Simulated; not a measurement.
# SrAl2S4 (Cccm):Sr_i (6-fold void), thermodynamic levels from a 56-atom cell, part 2 of 2

Aim: at which Fermi levels does Sr_i (6-fold void) in SrAl2S4 (Cccm) change its charge? The model is a cell of 56 host atoms with 1 Sr put in.

Place-levels on PBEsol runs: charge-transition levels and formation energies with image-charge correction and potential alignment at the atomic sites.

So far. Step 3 (Placing the levels, PBEsol): Under PBEsol the gap is 3.80 eV, (+2/+1) 2.71, (+1/0) 3.61, (0/−1) 3.84 (outside the gap) (with band filling) eV.

## 4. Effect of the sampling

The relaxations' own energies give the levels at their sampling, for comparison.

Input file levels.relax_mesh.yaml:

```yaml
host:
  run: host.relax.run
  levels_from: { run: edges.relax.run }
states: [qm1_M1.relax.run, q0.relax.run, qp1_M1.relax.run, qp2.relax.run, q0_M2.relax.run]
chemical_potentials:
  Sr:
    energy: -3492.215259
    dataset: "<sha256 of the dataset>"
```

The run is started by

```
dft place-levels levels.relax_mesh.yaml -- --threads 4 --pin off --max-ram 7536MiB
```

Numbers of over 12 decimals in the logs are rounded to 6 here.

What it wrote:

```text
(+2/+1) 2.652 eV above the valence edge, 1.148 eV under the conduction edge
(+1/0) 3.485 eV above the valence edge, 0.315 eV under the conduction edge
[...]
formation energy of charge +2: -5.217 eV with the Fermi level at the valence edge
formation energy of charge +1: -2.564 eV with the Fermi level at the valence edge
formation energy of charge 0: +0.920 eV with the Fermi level at the valence edge
formation energy of charge -1: +4.787 eV with the Fermi level at the valence edge
  edges by pbesol of host.levels_from (edges.relax.run), its mesh sampled to repeats of 31.24 Å (the valence edge +0.116 eV and the conduction edge -0.173 eV from those of the host's own run), gap 3.800 eV; the host is sampled to repeats of 11.94 Å
[... the lines on each state left out ...]
```

Wall time 0.18 s (4 threads of Arm Neoverse V1, shared host).

Levels between neighbouring charges, in eV above the valence top:

```
                        gap (eV)  (+2/+1)  (+1/0)  (0/−1)
one point at (¼, ¼, ¼)      3.80     2.65    3.48    3.87
  a 2×2×2 shifted mesh      3.80     2.71    3.61    3.84
```

Going from one point at (¼, ¼, ¼) to a 2×2×2 shifted mesh moves the levels that carry no band-filling term by up to 0.12 eV and formation energies against the elements by up to 0.19 eV; band-filling terms, which differ between samplings, are in these energies.

## 5. Levels against the band edges, LDA

LDA on the same structure is run to see how far the result rests on the functional, though not on the errors that semilocal functionals share; the sampling changes too, to one point at (¼, ¼, ¼), so differences hold both changes.

Input file qm1_M1.lda/input.yaml:

```yaml
crystal:
  checkpoint: "../qm1_M1.relax.run"
  host: checkpoint
total_charge: -1
basis:
  ecutwfc: 420
  xc_grid: 2
hamiltonian:
  xc: lda
kpoints:
  mp_grid: { grid: [1, 1, 1], shift: [0.25, 0.25, 0.25] }
magnetization:
  spin_polarized: true
  initial_magnetization: 1
  spin_locking: { lock_magnetization: hard }
scf:
  occupations: { method: fermi_dirac, width: 0.01 }
  max_iter: 60
output:
  forces: true
  eigenvalues: true
  charged_corrections:
    epsilon: [5.15, 4.65, 4.64]
    static_epsilon: [9.32, 8.46, 7.92]
    defect_position: [0.110877, 0.110877, 0.889123]
  eigenstates: { localisation: true }
  populations: true
  efg: {}
checkpoint:
  write: "../qm1_M1.lda.run"
  compress: false
  write_wavefunctions: false
  write_every: 100000
```

Wall time 54 s (4 threads); peak memory 2.9 GiB.

Input file levels.lda.yaml:

```yaml
host:
  run: host.lda.run
  levels_from: { run: edges.lda.run }
states: [qm1_M1.lda.run, q0.lda.run, qp1_M1.lda.run, qp2.lda.run, q0_M2.lda.run]
geometry_from:
  qm1_M1.lda.run: qm1_M1.relax.run
  q0.lda.run: q0.relax.run
  qp1_M1.lda.run: qp1_M1.relax.run
  qp2.lda.run: qp2.relax.run
  q0_M2.lda.run: q0_M2.relax.run
  host.lda.run: host.relax.run
chemical_potentials:
  Sr:
    energy: -3444.31891
    dataset: "<sha256 of the dataset>"
```

The run is started by

```
dft place-levels levels.lda.yaml -- --threads 4 --pin off --max-ram 7536MiB
```

What it wrote:

```text
(+2/+1) 2.625 eV above the valence edge, 1.046 eV under the conduction edge
(+1/0) 3.365 eV above the valence edge, 0.306 eV under the conduction edge
[...]
formation energy of charge +2: -5.468 eV with the Fermi level at the valence edge
formation energy of charge +1: -2.843 eV with the Fermi level at the valence edge
formation energy of charge 0: +0.522 eV with the Fermi level at the valence edge
formation energy of charge -1: +4.228 eV with the Fermi level at the valence edge
  edges by lda of host.levels_from (edges.lda.run), its mesh sampled to repeats of 31.24 Å (the valence edge +0.118 eV and the conduction edge -0.170 eV from those of the host's own run), gap 3.672 eV; the host is sampled to repeats of 11.94 Å
[... the lines on each state left out ...]
```

Wall time 0.32 s (4 threads).

Under LDA the gap is 3.67 eV, (+2/+1) 2.63, (+1/0) 3.37, (0/−1) 3.71 (outside the gap) (with band filling) eV.

## 6. The ladder

Levels between neighbouring charges, in eV above each run's own valence top:

|  | gap (eV) | (+2/+1) | (+1/0) | (0/−1) | CPU time a state at this stage (restarts are quicker than cold starts) |
| --- | --- | --- | --- | --- | --- |
| PBEsol, 2×2×2 shifted mesh | 3.80 | 2.71 | 3.61 | 3.84 | 11 min |
| LDA on PBEsol structures, (¼, ¼, ¼) | 3.67 | 2.63 | 3.37 | 3.71 | 2.9 min |

## 7. Outcome

```
gap of the host                                                             : 3.80 eV (PBEsol)
level (plus 2/plus 1)                                                       : 2.71 eV above the valence top
level (plus 1/0)                                                            : 3.61 eV above the valence top
level (0/minus 1)                                                           : 3.84 eV above the valence top, past the conduction bottom (4.08 eV above the valence top without the band-filling term)
lowest of the charges placed, just above the valence top (0.02 eV)          : +2
lowest of the charges placed, just below the conduction bottom (0.02 eV)    : 0
lowest formation energy at mid-gap of the charges run, elemental references : -1.41 eV
```

Of the charges placed (−1, 0, +1 and +2), the lowest changes at 2.71 eV (+2/+1) and 3.61 eV (+1/0) above the valence top, in a gap of 3.80 eV. (+1/0) lies nearer to a band edge than the share of the finite-size correction in it (0.51 eV), and that correction holds for a localised charge alone. Charges above +2 were not placed, so these runs say nothing of levels that involve them. States placed: +2 at 0 μB; +1 at 1 μB; 0 at 0 μB and 2 μB; −1 at 1 μB. Other spin states or structures, where not listed, weren't placed. The program finds carriers beyond a band edge of the host and adds a band-filling term at charge −1 (-0.24 eV); steps to such a charge show no bound level, and a defect level inside a band would be read the same way. Going from one point at (¼, ¼, ¼) to a 2×2×2 shifted mesh moves the levels that carry no band-filling term by up to 0.12 eV and formation energies against the elements by up to 0.19 eV; band-filling terms, which differ between samplings, are in these energies. What this leaves open: PBEsol makes the gap too small and tends to spread out bound carriers; force components of up to 0.10 eV/Å remain in a run at the final settings.

[Logs are printed without paths, hosts, clocks, repeated set-up lines and the standing remarks that a program may print on its own settings, such as how far it seeks lower states.]

[Hosts, paths, dates, database ids (printed as entryN), source tags and the programs' standing remarks are cut or masked in the printed files.]

[Where a table of states has a column of steps, it counts the stored structures, which are thinned; the runs took as many ionic steps or more.]

[A defect's name tells the site on which it was built; relaxed atoms can leave that site.]

[For some hosts the program warned that the k-mesh of the response run may be too coarse for force constants and the static dielectric constant; such warnings are not shown here.]
